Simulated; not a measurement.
## Lattice dynamics of Ru (P6_3/mmc, 2 atoms in the cell)

Aim: the vibrations of Ru (P6_3/mmc, 2 atoms in the cell), their spectra, and whether the structure is stable.

Calculated with an electronic-structure code; DFT PBEsol, scalar-relativistic, plane waves, PAW; PAW set soft_1.

This is a report of a sequence of runs, with most program output left out.

**1. The starting structure**

Symmetry: P6_3/mmc, No. 194, hexagonal system. The conventional cell has a = 2.706 Å, b = 2.706 Å, c = 4.282 Å, α = 90.00°, β = 90.00°, γ = 120.00°. Nearest to Ru lie 12 Ru at 2.65 to 2.71 Å.

**2. Relaxation**

Harmonic phonons are second derivatives at a point where the forces vanish, and they are wanted at zero stress, so atoms and cell are relaxed first.

Input file input.yaml:

```yaml
crystal:
  lattice:
    - [2.7058, 0.0, 0.0]
    - [-1.3529, 2.3432915376, 0.0]
    - [0.0, 0.0, 4.2819]
  atoms:
    - { symbol: Ru, position: [0.3333333333, 0.6666666667, 0.25] }
    - { symbol: Ru, position: [0.6666666667, 0.3333333333, 0.75] }
kpoints:
  mp_grid: { grid: [21, 21, 12] }
hamiltonian:
  xc: pbesol
  pseudopotentials: { kind: paw, paw: { folder: soft_1 }, xc_functional: pbe }
scf:
  occupations: { method: gaussian, width: 0.1 }
output:
  forces: true
  stress: true
  eigenvalues: true
relax:
  adjacent_minimum: "off"
  f_tol: 0.005
  max_steps: 80
  cell: { stress_tol: 0.05 }
```

Launch:

```sh
dft run input.yaml --threads 4 --pin off --max-ram 15360MiB --backend cpu --events-out ev --progress --plain --runs-dir out
```

Run time: 11 s. Hardware: 4 threads of Arm Neoverse V2, shared host; peak memory 0.45 GiB; 43 s of CPU time.

Step by step:

| step | energy less that of the first step (eV) | largest force component (eV/Å) | pressure (GPa) | volume (Å³) |
| --- | --- | --- | --- | --- |
| 1 | 0.0000 | 0.0000 | -6.28 | 27.15 |
| 2 | 0.0014 | 0.0000 | 7.80 | 26.09 |
| 3 | -0.0109 | 0.0000 | -0.42 | 26.68 |
| 4 | -0.0110 | 0.0000 | 0.02 | 26.64 |
| 5* | -0.0103 | 0.0000 | -0.01 | 26.64 |

Relaxation steps marked * repeat the geometry before them on a plane-wave basis chosen anew for their cell, so energy and pressure can jump there. Relaxation step 2 was tried and not accepted.

Forces are held to the 24 operations that the run works with; a distortion that breaks them can't arise in this run.

| conventional cell, symmetrised | before | after | change |
| --- | --- | --- | --- |
| a (Å) | 2.706 | 2.691 | -0.5 % |
| b (Å) | 2.706 | 2.691 | -0.5 % |
| c (Å) | 4.282 | 4.248 | -0.8 % |
| volume (Å³/atom) | 13.57 | 13.32 | -1.9 % |

The relaxed structure:

```cif
data_structure
_symmetry_space_group_name_H-M 'P 1'
_symmetry_Int_Tables_number 1
_cell_length_a 2.6912
_cell_length_b 2.6912
_cell_length_c 4.2481
_cell_angle_alpha 90.000
_cell_angle_beta 90.000
_cell_angle_gamma 120.000
_cell_volume 26.64
loop_
_atom_site_label
_atom_site_type_symbol
_atom_site_fract_x
_atom_site_fract_y
_atom_site_fract_z
_atom_site_occupancy
Ru1 Ru 0.33333 0.66667 0.25000 1
Ru2 Ru 0.66667 0.33333 0.75000 1
```

This step gave:

| Property | Result |
| --- | --- |
| pressure | -0.005928 GPa |
| volume per atom | 13.32 Å³ |
| gap on the k-mesh | 0 eV |

In this step the volume went from 13.57 to 13.32 Å³/atom.

**3. Tight relaxation**

Phonons need a cell at rest on their own settings, so the relaxation is repeated with tight tolerances on forces and stress, using the mesh and the filling of the phonon run that follows.

input.yaml, the sections that differ from step 2:

```yaml
crystal:
  lattice:
    - [2.6911690491, 0.0, 0.0]
    - [-1.3455845246, 2.3306207624, 0.0]
    - [0.0, 0.0, 4.2481266197]
  atoms:
    - { symbol: Ru, position: [0.3333333333, 0.6666666667, 0.25] }
    - { symbol: Ru, position: [0.6666666667, 0.3333333333, 0.75] }
scf:
  occupations: { method: methfessel_paxton, width: 0.2 }
relax:
  adjacent_minimum: "off"
  f_tol: 0.001
  max_steps: 60
  cell: { stress_tol: 0.01 }
# kpoints, hamiltonian, output: as in step 2
```

Run time: 7.8 s. Hardware: 4 threads; peak memory 0.44 GiB; 29 s of CPU time.

Little changed from the start: no atom moved by 0.005 Å and no cell edge by 0.1 %.

This step gave:

```
pressure : -5.33e-4 GPa
```

The forces vanish by symmetry and the pressure is -0.001 GPa, within the tolerances set. The cell now holds 13.32 Å³/atom.

**4. Linear response at the zone centre**

The zone centre comes first: it holds the modes that light can see, as far as symmetry allows. No field response is asked, since the mesh shows no gap.

input.yaml, the sections that differ from step 3:

```yaml
crystal:
  lattice:
    - [2.6911927673, 0.0, 0.0]
    - [-1.3455963837, 2.330641303, 0.0]
    - [0.0, 0.0, 4.2476574495]
  atoms:
    - { symbol: Ru, position: [0.3333333333, 0.6666666667, 0.25] }
    - { symbol: Ru, position: [0.6666666667, 0.3333333333, 0.75] }
output:
  eigenvalues: true
phonons:
  method: dfpt
# kpoints, hamiltonian, scf: as in step 3
# relax: removed
```

It took 34 s on 4 threads; peak memory 1.5 GiB; 2.1 min of CPU time.

This step gave:

* sum-rule residual before enforcement: 1.82e-4 eV/Å²
* point group: 6/mmm
* highest optical mode at the zone centre (no LO-TO term): 268.8 cm⁻¹
* lowest optical zone-centre mode: 206.8 cm⁻¹

Patterns of degenerate modes are one choice out of their space. Modes at Γ:

| mode | frequency (cm⁻¹) | symmetry |
| --- | --- | --- |
| 1 | 0.0 | acoustic |
| 2 | 0.0 | acoustic |
| 3 | 0.0 | acoustic |
| 4 | 206.8 | E2g |
| 5 | 206.8 | E2g |
| 6 | 268.8 | B1g |

Displacements in mode 4 (206.8 cm⁻¹), the largest set to 1:
```
Ru1  0.00  1.00  0.00
Ru2  0.00 -1.00  0.00
```

Displacements in mode 6 (268.8 cm⁻¹), the largest set to 1:
```
Ru1  0.00  0.00  1.00
Ru2  0.00  0.00 -1.00
```

Before it was imposed, the acoustic sum rule was missed by 1.8e-4 eV/Å². Small misses are needed for a sound result but don't prove that mesh and cutoff are converged. The lowest optical mode is real, 207 cm⁻¹.

**5. Phonons on a q mesh**

Stability and thermal properties need the whole zone. Linear response on a 3×3×4 q mesh gives force constants as far as a supercell of that size would.

input.yaml: that of step 4 with these lines changed.

```diff
@@ -19 +19,9 @@
   method: dfpt
+  qmesh: [3, 3, 4]
+  temperatures: { t_max: 1000, t_step: 50 }
+  qpath:
+    path:
+      - [[0.0, 0.0, 0.0], [0.5, 0.0, 0.0], [0.33333333, 0.33333333, 0.0], [0.0, 0.0, 0.0], [0.0, 0.0, 0.5], [0.5, 0.0, 0.5], [0.33333333, 0.33333333, 0.5], [0.0, 0.0, 0.5]]
+      - [[0.5, 0.0, 0.5], [0.5, 0.0, 0.0]]
+      - [[0.33333333, 0.33333333, 0.5], [0.33333333, 0.33333333, 0.0]]
+    npoints: 10
```

The job ended after 6.8 min (4 threads; peak memory 3.9 GiB).

This step gave:

```
sum-rule residual before enforcement                    : 1.78e-4 eV/Å²
lowest frequency on the path                            : 0 cm⁻¹
highest frequency on the path or at a solved wavevector : 280.1 cm⁻¹
mean frequency                                          : 204.3 cm⁻¹
Debye temperature (second moment)                       : 389 K
logarithmic mean frequency                              : 198.3 cm⁻¹
lowest mode on the q mesh (acoustic modes at Γ apart)   : 73.51 cm⁻¹
zero-point energy per atom                              : 37.99 meV
heat capacity at 300 K                                  : 22.97 J/(mol atoms K)
vibrational entropy at 300 K                            : 27.22 J/(mol atoms K)
```

Frequencies (cm⁻¹) solved at each irreducible wavevector; negative means imaginary. Frequencies by wavevector, by row:

| q in reciprocal lattice units | star | mode 1 | mode 2 | mode 3 | mode 4 | mode 5 | mode 6 |
| --- | --- | --- | --- | --- | --- | --- | --- |
| 0 0 0 | 1 | 0 | 0 | 0 | 206.8 | 206.8 | 268.8 |
| 0 0 0.25 | 2 | 73.5 | 73.5 | 137.8 | 186.6 | 186.6 | 242.2 |
| 0 0 -0.5 | 1 | 141.2 | 141.2 | 141.2 | 141.2 | 221 | 221 |
| 0 0.3333 0 | 6 | 141.6 | 157.7 | 209.6 | 226.7 | 227 | 243.4 |
| 0 0.3333 0.25 | 12 | 152.2 | 159.3 | 208 | 220.2 | 248.8 | 266.8 |
| 0 0.3333 -0.5 | 6 | 170.6 | 170.6 | 193.4 | 193.4 | 268.8 | 268.8 |
| 0.3333 0.3333 0 | 2 | 185.3 | 185.3 | 211.4 | 211.4 | 216.2 | 270.1 |
| 0.3333 0.3333 0.25 | 4 | 187.7 | 187.7 | 225 | 235.1 | 235.1 | 256.7 |
| 0.3333 0.3333 -0.5 | 2 | 180.7 | 180.7 | 240.9 | 240.9 | 245.2 | 245.2 |

Interpolated from a 3×3×4 q mesh, rough between the solved points. The phonon branches at the labelled points (cm⁻¹):

| point | branch 1 | branch 2 | branch 3 | branch 4 | branch 5 | branch 6 |
| --- | --- | --- | --- | --- | --- | --- |
| Γ | 0 | 0 | 0 | 207 | 207 | 269 |
| halfway | 119 | 131 | 190 | 222 | 229 | 232 |
| M | 158 | 184 | 185 | 230 | 252 | 258 |
| halfway | 178 | 185 | 185 | 219 | 241 | 265 |
| K | 185 | 185 | 211 | 211 | 216 | 270 |
| halfway | 138 | 145 | 200 | 220 | 232 | 233 |
| Γ | 0 | 0 | 0 | 207 | 207 | 269 |
| halfway | 74 | 74 | 138 | 187 | 187 | 242 |
| A | 141 | 141 | 141 | 141 | 221 | 221 |
| halfway | 161 | 161 | 181 | 181 | 255 | 255 |
| L | 182 | 182 | 202 | 202 | 279 | 279 |
| halfway | 181 | 181 | 215 | 215 | 268 | 268 |
| H | 181 | 181 | 241 | 241 | 245 | 245 |
| halfway | 164 | 164 | 192 | 192 | 260 | 260 |
| A | 141 | 141 | 141 | 141 | 221 | 221 |
| jump to L | 182 | 182 | 202 | 202 | 279 | 279 |
| halfway | 172 | 173 | 213 | 224 | 270 | 272 |
| M | 158 | 184 | 185 | 230 | 252 | 258 |
| jump to H | 181 | 181 | 241 | 241 | 245 | 245 |
| halfway | 188 | 188 | 225 | 235 | 235 | 257 |
| K | 185 | 185 | 211 | 211 | 216 | 270 |

Tetrahedra on a 27×27×16 mesh, mean over bins of 5 cm-1. Interpolated from a 3×3×4 q mesh, rough between the solved points. Phonon density of states against wavenumber; read off at these points:

wavenumber (cm⁻¹), phonon density of states (1/cm⁻¹/cell) and a bar:
```
        2     0.0000 
       18     0.0001 
       28     0.0003 
       42     0.0006 
       58     0.0012 #
       68     0.0017 #
       82     0.0027 #
       98     0.0042 ##
      108     0.0055 ###
      122     0.0085 ####
      138     0.0135 ######
      148     0.0189 #########
      162     0.0346 ################
      178     0.0504 #######################
      188     0.0446 #####################
      202     0.0515 ########################
      208     0.0649 ##############################
      218     0.0503 #######################
      222     0.0533 #########################
      228     0.0465 #####################
      242     0.0282 #############
      258     0.0529 ########################
      262     0.0615 ############################
      268     0.0476 ######################
      282     0.0001
```

Second derivatives of the energy by pair, one row for each kind of neighbour of each atom listed. Each entry sums the pair over the periodic images of the supercell that the q mesh stands for, and in a polar crystal it holds the long-range dipole part too. Force constants by pair, by row:

| atom | neighbour | distance (Å) | third of the trace (eV/Å²) | along the pair's line (eV/Å²) |
| --- | --- | --- | --- | --- |
| Ru1 | itself | 0 | 16.26 | – |
| Ru1 | Ru | 2.632 | -1.277 | -3.422 |
| Ru1 | Ru | 2.691 | -0.9004 | -2.457 |
| Ru1 | Ru | 3.764 | -0.0935 | -0.8529 |
| Ru1 | Ru | 4.248 | -0.3896 | -1.094 |
| Ru1 | Ru | 4.627 | -0.1624 | -0.3103 |
| Ru1 | Ru | 4.661 | -0.3875 | -0.6464 |
| Ru1 | Ru | 5.028 | 0.0072 | -0.0424 |
| Ru1 | Ru | 6.306 | 0.0206 | 0.0049 |
| Ru2 | itself | 0 | 16.26 | – |
| Ru2 | Ru | 2.632 | -1.277 | -3.422 |
| Ru2 | Ru | 2.691 | -0.9004 | -2.457 |
| Ru2 | Ru | 3.764 | -0.0935 | -0.8529 |
| Ru2 | Ru | 4.248 | -0.3896 | -1.094 |
| Ru2 | Ru | 4.627 | -0.1624 | -0.3103 |
| Ru2 | Ru | 4.661 | -0.3875 | -0.6464 |
| Ru2 | Ru | 5.028 | 0.0072 | -0.0424 |
| Ru2 | Ru | 6.306 | 0.0206 | 0.0049 |

Harmonic thermodynamic functions per atom, from the density of states. Interpolated from a 3×3×4 q mesh, rough between the solved points. Thermodynamic functions, by row:

| T (K) | F_vib (meV/atom) | S (J/mol-atom/K) | C_V (J/mol-atom/K) |
| --- | --- | --- | --- |
| 0 | 37.99 | 0 | 0 |
| 50 | 37.88 | 0.961 | 3.27 |
| 100 | 36.13 | 6.31 | 12.85 |
| 200 | 23.13 | 18.3 | 20.79 |
| 300 | -0.69 | 27.22 | 22.97 |
| 400 | -32.53 | 33.95 | 23.8 |
| 500 | -70.6 | 39.31 | 24.2 |
| 600 | -113.7 | 43.75 | 24.43 |
| 700 | -161.1 | 47.52 | 24.56 |
| 800 | -212.1 | 50.81 | 24.65 |
| 900 | -266.2 | 53.72 | 24.71 |
| 1000 | -323.3 | 56.32 | 24.75 |

Harmonic mean-square displacement, third of the trace. Interpolated from a 3×3×4 q mesh, rough between the solved points. Mean square displacements, by row:

| T (K) | Ru1 U_eq (Å²) | Ru2 U_eq (Å²) |
| --- | --- | --- |
| 0 | 8.80e-4 | 8.80e-4 |
| 100 | 0.00108 | 0.00108 |
| 300 | 0.00232 | 0.00232 |
| 600 | 0.00444 | 0.00444 |

Symmetry leaves 9 wavevectors to solve. The lowest mode among them, the acoustic zeros apart, lies at q = (0, 0, 0.25) and is real, 73.5 cm⁻¹.

**6. Summary of results**

| Quantity | Value |
| --- | --- |
| space group after relaxation (within 0.01 Å) | P6_3/mmc |
| volume per atom | 13.3 Å³ |
| electronic character | no gap on this mesh |
| highest optical mode at the zone centre (no LO-TO term) | 269 cm⁻¹ |
| lowest optical zone-centre mode | 207 cm⁻¹ |
| lowest mode on the q mesh (acoustic modes at Γ apart) | 73.5 cm⁻¹ |
| highest frequency on the path or at a solved wavevector | 280 cm⁻¹ |
| zero-point energy per atom | 38.0 meV |
| heat capacity at 300 K | 23.0 J/(mol atoms K) |
| vibrational entropy at 300 K | 27.2 J/(mol atoms K) |
| Debye temperature (second moment) | 389 K |
| imaginary modes on the 3×3×4 q mesh | none |

What this shows: The structure is a minimum as far as tested: no mode is imaginary at the 9 irreducible wavevectors of the 3×3×4 mesh, and the softest away from the acoustic zeros lies at 74 cm⁻¹. The optical modes at Γ span 207 to 269 cm⁻¹. The q mesh stands for a supercell only 8.1 Å across, so branches between the solved wavevectors are rough. With no gap, or one that is small against the smearing, the frequencies hang on the k mesh and the smearing, most of all near Kohn anomalies. The PAW files were made for PBE and serve the other functionals too. These are harmonic frequencies at zero temperature: anharmonic shifts, linewidths and thermal expansion are left out.

[Logs are printed without paths, hosts, clocks, repeated set-up lines and the standing remarks that a program may print on its own settings, such as how far it seeks lower states.]

[Hosts, paths, dates, database ids (printed as entryN), source tags and the programs' standing remarks are cut or masked in the printed files.]
